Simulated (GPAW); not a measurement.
## A GW chain in GPAW: PbSe (Clausthalite)

Wanted: ground state, empty states, screening and self-energy for PbSe (Clausthalite).

Program: GPAW 26.7.0. Level of theory: PBE and many-body steps on it, plane waves. Results are calculated unless marked as measured.

## Step 1: Set-up

The structure is cubic, space group Fm-3m (No. 225). The conventional cell has a = 6.121 Å, b = 6.121 Å, c = 6.121 Å, α = 90.00°, β = 90.00°, γ = 90.00°. Nearest to Pb lie 6 Se at 3.06 Å. Nearest to Se lie 6 Pb at 3.06 Å. Farther neighbours and most contacts between anions are not listed.

The cell and positions come from the Crystallography Open Database and are kept as given unless a step says otherwise. Spin-orbit coupling is left out unless a step names it.

## Step 2: Ground state

This step: GPAW 26.7.0; DFT, PBE, plane waves, PAW.

The ground-state density comes first.

Contents of run.py:

```python
import json
import numpy as np
from gpaw.mpi import world
from ase import Atoms
from gpaw import GPAW, PW, FermiDirac

atoms = Atoms(['Pb', 'Se'],
    cell=[[0.0000000000, 3.0606500000, 3.0606500000],
      [3.0606500000, 0.0000000000, 3.0606500000],
      [3.0606500000, 3.0606500000, 0.0000000000]],
    scaled_positions=[[0.0000000000, 0.0000000000, 0.0000000000],
      [0.5000000000, 0.5000000000, 0.5000000000]],
    pbc=(True, True, True))
calc = GPAW(mode=PW(450),
    xc='PBE',
    kpts={'size': (6, 6, 6), 'gamma': True},
    occupations=FermiDirac(0.001),
    nbands=-7,
    convergence={'density': 1e-6, 'bands': -3},
    maxiter=100,
    txt='gs.txt')
atoms.calc = calc
res = {'energy': atoms.get_potential_energy()}
kpts = calc.get_ibz_k_points()
res['kpts'] = kpts
res['eigenvalues'] = [calc.get_eigenvalues(kpt=k) for k in range(len(kpts))]
res['n_electrons'] = calc.get_number_of_electrons()
calc.write('gs.gpw')

if world.rank == 0:
    with open('result.json', 'w') as f:
        json.dump(res, f, default=lambda x: x.tolist())
```

Run with:

```
mpirun -n 4 gpaw python run.py
```

Numbers of over 12 decimals in the logs are rounded to 6 here.

What it wrote:

```text
__  _  _
 | _ |_)|_||  |
 |__||  | ||/\| - 26.7.0

Input parameters:
  mode=PW(ecut=450.000000),
  convergence={'density': 1e-06, 'bands': -3},
  kpts=MonkhorstPack(size=(6, 6, 6), gamma=True),
  maxiter=100,
  nbands=-7,
  occupations=Occupations(name='fermi-dirac', width=0.001, fixmagmom=False),
  xc=XC(name='PBE')
  [... matrices ...]
Diagonalizing LCAO Hamiltonian
Converting LCAO to pw mode

                Se

       Pb

Atoms  # Å, Bohr magnetons
|   | symbol |        x |        y |        z |    initial magnetic moments |
| 0 |     Pb | 0.000000 | 0.000000 | 0.000000 | ( 0.0000,  0.0000,  0.0000) |
| 1 |     Se | 3.060650 | 3.060650 | 3.060650 | ( 0.0000,  0.0000,  0.0000) |

Unit cell  # Å
| periodic |        x |        y |        z |  lengths |    angles |
|      yes | 0.000000 | 3.060650 | 3.060650 | 4.328413 | 60.000000 |
|      yes | 3.060650 | 0.000000 | 3.060650 | 4.328413 | 60.000000 |
|      yes | 3.060650 | 3.060650 | 0.000000 | 4.328413 | 60.000000 |

Number of symmetries: 48
Symmetry operations  # r_c * U_cc + t_c -> r_c
|    | kind |            matrix            |
|  0 |  σ   |  1, 0, 0,  1, 0,-1,  1,-1, 0 |
|  1 |  C2  |  1, 0, 0,  1,-1, 0,  1, 0,-1 |
|  2 |  E   |  1, 0, 0,  0, 1, 0,  0, 0, 1 |
|  3 |  σ   |  1, 0, 0,  0, 0, 1,  0, 1, 0 |
|  4 |  C4  |  1, 0,-1,  1, 0, 0,  1,-1, 0 |
|  5 |  S6  |  1, 0,-1,  1,-1, 0,  1, 0, 0 |
|  6 |  σ   |  1, 0,-1,  0, 1,-1,  0, 0,-1 |
|  7 |  C3  |  1, 0,-1,  0, 0,-1,  0, 1,-1 |
|  8 |  S6  |  1,-1, 0,  1, 0, 0,  1, 0,-1 |
|  9 |  C4  |  1,-1, 0,  1, 0,-1,  1, 0, 0 |
| 10 |  C3  |  1,-1, 0,  0,-1, 1,  0,-1, 0 |
| 11 |  σ   |  1,-1, 0,  0,-1, 0,  0,-1, 1 |
| 12 |  σ   |  0, 1, 0,  1, 0, 0,  0, 0, 1 |
| 13 |  C4  |  0, 1, 0,  0, 1,-1, -1, 1, 0 |
| 14 |  C3  |  0, 1, 0,  0, 0, 1,  1, 0, 0 |
| 15 |  S6  |  0, 1, 0, -1, 1, 0,  0, 1,-1 |
| 16 |  C2  |  0, 1,-1,  1, 0,-1,  0, 0,-1 |
| 17 |  σ   |  0, 1,-1,  0, 1, 0, -1, 1, 0 |
| 18 |  S4  |  0, 1,-1,  0, 0,-1,  1, 0,-1 |
| 19 |  C4  |  0, 1,-1, -1, 1, 0,  0, 1, 0 |
| 20 |  C3  |  0, 0, 1,  1, 0, 0,  0, 1, 0 |
| 21 |  σ   |  0, 0, 1,  0, 1, 0,  1, 0, 0 |
| 22 |  S6  |  0, 0, 1,  0,-1, 1, -1, 0, 1 |
| 23 |  C4  |  0, 0, 1, -1, 0, 1,  0,-1, 1 |
| 24 |  S4  |  0, 0,-1,  1, 0,-1,  0, 1,-1 |
| 25 |  C3  |  0, 0,-1,  0, 1,-1,  1, 0,-1 |
| 26 |  C2  |  0, 0,-1,  0,-1, 0, -1, 0, 0 |
| 27 |  S6  |  0, 0,-1, -1, 0, 0,  0,-1, 0 |
| 28 |  S4  |  0,-1, 1,  1,-1, 0,  0,-1, 0 |
| 29 |  C4  |  0,-1, 1,  0, 0, 1, -1, 0, 1 |
| 30 |  C2  |  0,-1, 1,  0,-1, 0,  1,-1, 0 |
| 31 |  σ   |  0,-1, 1, -1, 0, 1,  0, 0, 1 |
| 32 |  C3  |  0,-1, 0,  1,-1, 0,  0,-1, 1 |
| 33 |  S6  |  0,-1, 0,  0, 0,-1, -1, 0, 0 |
| 34 |  S4  |  0,-1, 0,  0,-1, 1,  1,-1, 0 |
| 35 |  C2  |  0,-1, 0, -1, 0, 0,  0, 0,-1 |
| 36 |  C2  | -1, 1, 0,  0, 1, 0,  0, 1,-1 |
| 37 |  S6  | -1, 1, 0,  0, 1,-1,  0, 1, 0 |
| 38 |  S4  | -1, 1, 0, -1, 0, 1, -1, 0, 0 |
| 39 |  C3  | -1, 1, 0, -1, 0, 0, -1, 0, 1 |
| 40 |  S6  | -1, 0, 1,  0, 0, 1,  0,-1, 1 |
| 41 |  C2  | -1, 0, 1,  0,-1, 1,  0, 0, 1 |
| 42 |  C3  | -1, 0, 1, -1, 1, 0, -1, 0, 0 |
| 43 |  S4  | -1, 0, 1, -1, 0, 0, -1, 1, 0 |
| 44 |  C2  | -1, 0, 0,  0, 0,-1,  0,-1, 0 |
| 45 |  i   | -1, 0, 0,  0,-1, 0,  0, 0,-1 |
| 46 |  σ   | -1, 0, 0, -1, 1, 0, -1, 0, 1 |
| 47 |  C2  | -1, 0, 0, -1, 0, 1, -1, 1, 0 |

BZ-sampling:
  Number of BZ points: 216
  Number of IBZ points: 16

  Monkhorst-Pack size: [6, 6, 6]
  Monkhorst-Pack shift: [0.083333, 0.083333, 0.083333]

K-points  # in reciprocal-cell coordinates
|     |                                coordinates |     weight |
|   0 | (  0.00000000,   0.00000000,   0.00000000) | 0.00462963 |
|   1 | (  0.16666667,   0.16666667,   0.00000000) | 0.02777778 |
|   2 | (  0.16666667,   0.16666667,   0.16666667) | 0.03703704 |
|   3 | (  0.33333333,   0.16666667,   0.16666667) | 0.05555556 |
|   4 | (  0.33333333,   0.33333333,  -0.33333333) | 0.05555556 |
|   5 | (  0.33333333,   0.33333333,   0.00000000) | 0.02777778 |
|   6 | (  0.33333333,   0.33333333,   0.16666667) | 0.11111111 |
|   7 | (  0.33333333,   0.33333333,   0.33333333) | 0.03703704 |
|   8 | (  0.50000000,   0.33333333,  -0.33333333) | 0.11111111 |
|   9 | (  0.50000000,   0.33333333,  -0.16666667) | 0.05555556 |
| ... |                                            |            |
|  15 | (  0.50000000,   0.50000000,   0.50000000) | 0.01851852 |

Plane wave coefficients: 1260
Cutoff: 450.000000 eV

Spin-components: 1 (collinear spins)
Bands:           17
Projectors:      11
Spin-degeneracy: 2
Datatype:        complex128

  Storage: CPU
  Wave functions: 5_409_536 bytes (1_352_384 per core)
  Projectors: 7_000_576 bytes (1_750_144 per core)
  [... matrices ...]
Parallelization:
  kpt:    4
  domain: 1
  band:   1

Density:
  Valence electrons: 20.0
  Components: 1
  Grid points: [24 24 24]
  Charge: 0.0  # |e|

Potential:
  Grid points: [24 24 24]

species:
  Pb:
    name:    Lead
    Z:       82.0
    valence: 14
    core:    68
    charge:  0.0  # [|e|]
    compensation charges:
      type: gauss
      rc: 0.38  # [Å]
      lmax: 2
    cutoffs:
      filter: 2.36  # [Å]
      core: 2.43  # [Å]
    projectors
    | kind |    occ | energy [eV] | rcut [Å] |
    |   6s |  2.000 |     -11.969 |    1.259 |
    |   6p |  2.000 |      -3.506 |    1.275 |
    |   5d | 10.000 |     -21.211 |    1.217 |
    |    s |        |      15.243 |    1.259 |
    |    p |        |      23.705 |    1.275 |
    |    d |        |       6.001 |    1.217 |

    Using partial waves for Pb as LCAO basis

  Se:
    name:    Selenium
    Z:       34.0
    valence: 6
    core:    28
    charge:  0.0  # [|e|]
    compensation charges:
      type: gauss
      rc: 0.27  # [Å]
      lmax: 2
    cutoffs:
      filter: 1.77  # [Å]
      core: 2.67  # [Å]
    projectors
    | kind |    occ | energy [eV] | rcut [Å] |
    |   4s |  2.000 |     -17.277 |    0.847 |
    |   4p |  4.000 |      -6.512 |    1.005 |
    |    s |        |       9.935 |    0.847 |
    |    p |        |      20.699 |    1.005 |
    |    d |        |       0.000 |    0.847 |

    Using partial waves for Se as LCAO basis

Reference energy: -633377.995495  # eV

eigensolver:
  PPCG
  Converge bands: -3
  niter=2

density mixing:
  MSR1-Mixer
  Pratt-step length: 0.05
  Maximum mixing coefficient: 0.75
  Old densities: 10
  SVD Regularization: 0.005
  Good broyden scale: 1.0
  Trust region scale: 1.0
  Backstep threshold: 4.0
  History deletion threshold: 6.0
  Fourier metric: weight=20.0, sigma=0.015

occupation numbers:
  Fermi-Dirac:
    width: 0.0010  # eV

poisson solver:
  ecut: 3600.000000  # eV

xc functional:
  name: PBE with 2 nearest neighbor stencil

Initialization done in: 1.270 s

convergence criteria:
- Maximum integral of absolute [dens]ity change: 1e-06 electrons / valence electron
- Maximum [total energy] change in last 3 cyles: 0.0005 eV / valence electron
- Maximum integral of absolute [eigenst]ate change: 4e-08 eV^2 / valence electron
maximum number of iterations: 100

SCF iterations
|iter     |     time |      energy | eigst |  dens |
|iter:   1|  |   -8.625884 | +1.62 |       |
|iter:   2|  |   -8.566896 | +0.05 | -1.23 |
|iter:   3|  |   -8.373839 | -1.28 | -1.28 |
|iter:   4|  |   -8.375352 | -3.41 | -1.89 |
|iter:   5|  |   -8.376040c| -4.18 | -2.29 |
|iter:   6|  |   -8.376064c| -5.50 | -3.23 |
|iter:   7|  |   -8.376066c| -6.68 | -3.77 |
|iter:   8|  |   -8.376067c| -7.59c| -4.46 |
|iter:   9|  |   -8.376067c| -7.76c| -5.22 |
|iter:  10|  |   -8.376067c| -8.61c| -5.72 |
|iter:  11|  |   -8.376067c| -8.92c| -6.53c|

Converged in 11 steps
SCF loop duration: 2.684 s (0.244 s/step)
Energy contributions relative to reference atoms: (reference = -633377.995495)
  [... matrices ...]
Energy contributions:
  Kinetic:          20.196200
  Coulomb:         -20.298812
  Zero:             -0.060115
  External:          0.000000
  Xc:               -8.213340
  Entropy:          -0.000000
  Spinorbit:         0.000000
  ----------------------------
  Free energy:      -8.376067
  Extrapolated:     -8.376067

dipole moment: (-25.874914, -25.874914, -25.874914)  # |e|*Ang

Fermi level: 6.297
Eigenvalues  # (at kpt = [0.000, 0.000, 0.000])
| band index |      eig [eV] | occ [0-2] |
|          0 |       -10.720 |     2.000 |
|        ... |               |           |
|          2 |       -10.718 |     2.000 |
|          3 |       -10.718 |     2.000 |
|          4 |       -10.718 |     2.000 |
|          5 |        -7.477 |     2.000 |
|          6 |        -0.128 |     2.000 |
|          7 |         4.214 |     2.000 |
|          8 |         4.214 |     2.000 |
|          9 |         4.214 |     2.000 |
|         10 |        10.793 |     0.000 |
|         11 |        10.793 |     0.000 |
|         12 |        10.793 |     0.000 |
|         13 |        12.630 |     0.000 |
|         14 |        12.630 |     0.000 |
|         15 |        12.630 |     0.000 |
|         16 |        14.345 |     0.000 |

Gap: 0.245 eV
Transition (v -> c):
  (s=0, k=15, n=9, [0.50, 0.50, 0.50]) -> (s=0, k=15, n=10, [0.50, 0.50, 0.50])
No difference between direct/indirect transitions
# Writing to gs.gpw (mode='')
  [... matrices ...]
```

The job ended after 5.9 s (4 MPI ranks of Arm Neoverse V1, shared host; peak memory 0.63 GiB).

This step gave:

```yaml
total_energy: -8.376 eV
gap: 0.2446 eV
k_of_the_valence_top: 0.5, 0.5, 0.5
k_of_the_conduction_bottom: 0.5, 0.5, 0.5
least_direct_gap: 0.2446 eV
```

The gap is direct, at (0.500, 0.500, 0.500).

## Step 3: Bands along the symmetry lines

Levels along a band path, at the cheap level, show where the edges lie and whether the meshes to come will hold them.

Contents of run.py:

```python
import json
import numpy as np
from gpaw.mpi import world
from gpaw import GPAW

path = [[0.000000, 0.000000, 0.000000],
    [0.062500, 0.000000, 0.062500],
    [0.125000, 0.000000, 0.125000],
    [0.187500, 0.000000, 0.187500],
    [0.250000, 0.000000, 0.250000],
    [0.312500, 0.000000, 0.312500],
    [0.375000, 0.000000, 0.375000],
    [0.437500, 0.000000, 0.437500],
    [0.500000, 0.000000, 0.500000],
    [0.515625, 0.031250, 0.515625],
    [0.531250, 0.062500, 0.531250],
    [0.546875, 0.093750, 0.546875],
    [0.562500, 0.125000, 0.562500],
    [0.578125, 0.156250, 0.578125],
    [0.593750, 0.187500, 0.593750],
    [0.609375, 0.218750, 0.609375],
    [0.625000, 0.250000, 0.625000],
    [0.375000, 0.375000, 0.750000],
    [0.328125, 0.328125, 0.656250],
    [0.281250, 0.281250, 0.562500],
    [0.234375, 0.234375, 0.468750],
    [0.187500, 0.187500, 0.375000],
    [0.140625, 0.140625, 0.281250],
    [0.093750, 0.093750, 0.187500],
    [0.046875, 0.046875, 0.093750],
    [0.000000, 0.000000, 0.000000],
    [0.062500, 0.062500, 0.062500],
    [0.125000, 0.125000, 0.125000],
    [0.187500, 0.187500, 0.187500],
    [0.250000, 0.250000, 0.250000],
    [0.312500, 0.312500, 0.312500],
    [0.375000, 0.375000, 0.375000],
    [0.437500, 0.437500, 0.437500],
    [0.500000, 0.500000, 0.500000],
    [0.500000, 0.468750, 0.531250],
    [0.500000, 0.437500, 0.562500],
    [0.500000, 0.406250, 0.593750],
    [0.500000, 0.375000, 0.625000],
    [0.500000, 0.343750, 0.656250],
    [0.500000, 0.312500, 0.687500],
    [0.500000, 0.281250, 0.718750],
    [0.500000, 0.250000, 0.750000],
    [0.500000, 0.218750, 0.718750],
    [0.500000, 0.187500, 0.687500],
    [0.500000, 0.156250, 0.656250],
    [0.500000, 0.125000, 0.625000],
    [0.500000, 0.093750, 0.593750],
    [0.500000, 0.062500, 0.562500],
    [0.500000, 0.031250, 0.531250],
    [0.500000, 0.000000, 0.500000]]
calc = GPAW('gs.gpw').fixed_density(kpts=path,
    symmetry='off',
    nbands=20,
    convergence={'bands': 16},
    txt='bands.txt')
res = {}
kpts = calc.get_ibz_k_points()
res['kpts'] = kpts
res['eigenvalues'] = [calc.get_eigenvalues(kpt=k) for k in range(len(kpts))]
res['n_electrons'] = calc.get_number_of_electrons()

if world.rank == 0:
    with open('result.json', 'w') as f:
        json.dump(res, f, default=lambda x: x.tolist())
```

Run with:

```
mpirun -n 4 gpaw python run.py
```

What it wrote:

```text
Diagonalizing LCAO Hamiltonian
Converting LCAO to pw mode
convergence criteria:
- Maximum integral of absolute [eigenst]ate change: 4e-08 eV^2 / valence electron
maximum number of iterations: 100

SCF iterations
|iter     |     time |      energy | eigst |  dens |
|iter:   1|  |             | +2.11 |       |
|iter:   2|  |             | +0.83 |       |
|iter:   3|  |             | -0.03 |       |
[...]
|iter:   9|  |             | -6.30 |       |
|iter:  10|  |             | -7.26 |       |
|iter:  11|  |             | -7.88c|       |
SCF steps: 11
  __  _  _
 | _ |_)|_||  |
 |__||  | ||/\| - 26.7.0

Input parameters:
  mode=PW(ecut=450.000000),
  convergence={'bands': 16},
  gpts=array([24, 24, 24]),
  kpts=KPoints(kpts=array([[0.      , 0.      , 0.      ],
         [0.0625  , 0.      , 0.0625  ],
         [0.125   , 0.      , 0.125   ],
         [0.1875  , 0.      , 0.1875  ],
[...]
[0.515625, 0.03125 , 0.515625],
[...]
[0.546875, 0.09375 , 0.546875],
[...]
[0.578125, 0.15625 , 0.578125],
[...]
[0.609375, 0.21875 , 0.609375],
[...]
[0.328125, 0.328125, 0.65625 ],
[...]
[0.234375, 0.234375, 0.46875 ],
[...]
[0.140625, 0.140625, 0.28125 ],
[...]
[0.046875, 0.046875, 0.09375 ],
[...]
[0.5     , 0.0625  , 0.5625  ],
         [0.5     , 0.03125 , 0.53125 ],
         [0.5     , 0.      , 0.5     ]])),
  maxiter=100,
  nbands=20,
  occupations=Occupations(name='fermi-dirac', width=0.001, fixmagmom=False),
  parallel={},
  symmetry=Symmetry(point_group=False, time_reversal=False),
  xc=XC(name='PBE')
  [... matrices ...]
timing:  # [seconds]
  Total: 0.029  # ━━━━━━━━━━━━━━━━━━━━━━━━━━━━━━━━━━━━━━━━━━━━━━━━━━━━━━━━━━━
```

Wall time 10 s (4 MPI ranks); peak memory 0.68 GiB; 41 s of CPU time.

This step gave:

- gap: 0.2446 eV
- k of the valence top: 0.5, 0.5, 0.5
- k of the conduction bottom: 0.5, 0.5, 0.5
- least direct gap: 0.2446 eV

The gap is 0.245 eV, as in the run before at this level.

Electronic bands along the path, in eV, zero at the top of the highest filled band:

```tsv
point	band 7	band 8	band 9	band 10	band 11	band 12	band 13	band 14
Γ	-6.27	-1.93	-1.93	-1.93	4.65	4.65	4.65	6.49
halfway	-7.35	-2.65	-2.65	-1.66	2.35	4.52	4.70	4.70
X	-7.34	-5.03	-3.28	-3.28	3.67	5.55	5.55	5.99
halfway	-7.56	-4.92	-3.15	-3.03	3.82	5.04	5.28	5.83
U	-8.00	-4.62	-2.77	-2.43	3.35	3.96	5.39	5.79
jump to K	-8.00	-4.62	-2.77	-2.43	3.35	3.96	5.39	5.79
halfway	-7.78	-2.94	-1.42	-0.45	1.21	2.11	4.16	7.12
Γ	-6.27	-1.93	-1.93	-1.93	4.65	4.65	4.65	6.49
halfway	-7.55	-1.76	-1.76	-1.07	2.13	2.86	2.86	6.51
L	-8.78	-1.51	-1.51	0.00	0.24	1.64	1.64	8.52
halfway	-8.45	-3.29	-2.91	-0.85	1.34	3.37	4.06	7.59
W	-7.98	-4.28	-4.28	-0.82	1.83	4.91	4.91	7.69
halfway	-7.69	-4.82	-3.61	-2.28	3.77	4.08	5.67	6.08
X	-7.34	-5.03	-3.28	-3.28	3.67	5.55	5.55	5.99
```

The electronic bands as a text plot (rows in eV, shown from -8.0 to 6.2 only):

```
    5.9 | +          ++++ +                                  ++++
    5.4 |  ++     +++++++++                                ++   +
    4.8 |++++++++++    ++  +++       +++               ++++++  +
    4.2 | +     +++      ++   ++++++++  +++           ++     ++
    3.6 |       ++ ++++++++        ++    +++         ++      + ++
    3.0 |                  +       ++      ++
    2.4 |  ++ ++           +++  +++         +++     ++      +
    1.8 |    +              ++++ ++          ++++++++  +++++
    1.2 |                     +++              +     ++
    0.6 |                                       + +++
    0.0 |                                       *+**
   -0.6 |                     *****          ***    *******
   -1.2 |  ***              **  *  **      **              **
   -1.8 |**   **           ***** ********************
   -2.4 |  *****         ***     ****               **       *
   -3.0 |       ***** *****     *                    **       ***
   -3.5 |            *        **                      **     ****
   -4.1 |         *        ***                          *****
   -4.7 |          ********                                 *****
   -5.3 |
   -5.9 |
   -6.5 |****                        ******
   -7.1 |    ***     **          ****      *                    *
   -7.7 |       *****  ***      *           *             ******
         Γ           X  U|K            Γ         L        W     X
```

## Step 4: Empty states on the mesh, 4×4×4 mesh, 686 bands

The sums over transitions need many empty states on a uniform mesh; this step solves for them.

Contents of run.py:

```python
import json
import numpy as np
from gpaw.mpi import world
from gpaw import GPAW

calc = GPAW('gs.gpw').fixed_density(kpts={'size': (4, 4, 4), 'gamma': True},
    parallel={'domain': 1, 'band': 1},
    txt='nscf.txt')
calc.diagonalize_full_hamiltonian(nbands=686)
calc.write('full.gpw', mode='all')
res = {}
kpts = calc.get_ibz_k_points()
res['kpts'] = kpts
res['eigenvalues'] = [calc.get_eigenvalues(kpt=k) for k in range(len(kpts))]
res['n_electrons'] = calc.get_number_of_electrons()

if world.rank == 0:
    with open('result.json', 'w') as f:
        json.dump(res, f, default=lambda x: x.tolist())
```

Run with:

```
mpirun -n 4 gpaw python run.py
```

What it wrote:

```text
Diagonalizing LCAO Hamiltonian
Converting LCAO to pw mode
convergence criteria:
- Maximum integral of absolute [eigenst]ate change: 4e-08 eV^2 / valence electron
maximum number of iterations: 100

SCF iterations
|iter     |     time |      energy | eigst |  dens |
|iter:   1|  |             | +1.50 |       |
|iter:   2|  |             | +0.72 |       |
|iter:   3|  |             | -0.94 |       |
[...]
|iter:   7|  |             | -5.56 |       |
|iter:   8|  |             | -6.65 |       |
|iter:   9|  |             | -7.45c|       |
SCF steps: 9
  __  _  _
 | _ |_)|_||  |
 |__||  | ||/\| - 26.7.0

Input parameters:
  mode=PW(ecut=450.000000),
  convergence={'density': 1e-06, 'bands': -3},
  gpts=array([24, 24, 24]),
  kpts=MonkhorstPack(size=(4, 4, 4), gamma=True),
  maxiter=100,
  nbands=17,
  occupations=Occupations(name='fermi-dirac', width=0.001, fixmagmom=False),
  parallel={'domain': 1, 'band': 1},
  xc=XC(name='PBE')
Matrix size: 1243x1243
# Writing to full.gpw (mode='all')
  [... matrices ...]

timing:  # [seconds]
  Total: 6.301  # ━━━━━━━━━━━━━━━━━━━━━━━━━━━━━━━━━━━━━━━━━━━━━━━━━━━━━━━━━━━
```

Wall time 11 s (4 MPI ranks); peak memory 1.2 GiB; 42 s of CPU time.

Numbers from this step:

| Item | Value |
| --- | --- |
| gap | 0.2446 eV |
| k of the valence top | 0.5, 0.5, 0.5 |
| k of the conduction bottom | 0.5, 0.5, 0.5 |
| least direct gap | 0.2446 eV |
| k points computed | 8 |
| lowest point of the top converged band, above the valence top | 285.9315 eV |

On this mesh the gap is 0.245 eV.

(Part 1 of 2 ends here.)

[Paths, hosts, dates, memory and timing lines, banners, echoed tables and standing remarks are left out of the program output.]

[Logs are printed without paths, hosts, clocks, repeated set-up lines and the standing remarks that a program may print on its own settings, such as how far it seeks lower states.]

[Runs of the session that timed out or met a known fault of the program may be left out.]

[Hosts, paths, dates, database ids (printed as entryN), source tags and the programs' standing remarks are cut or masked in the printed files.]
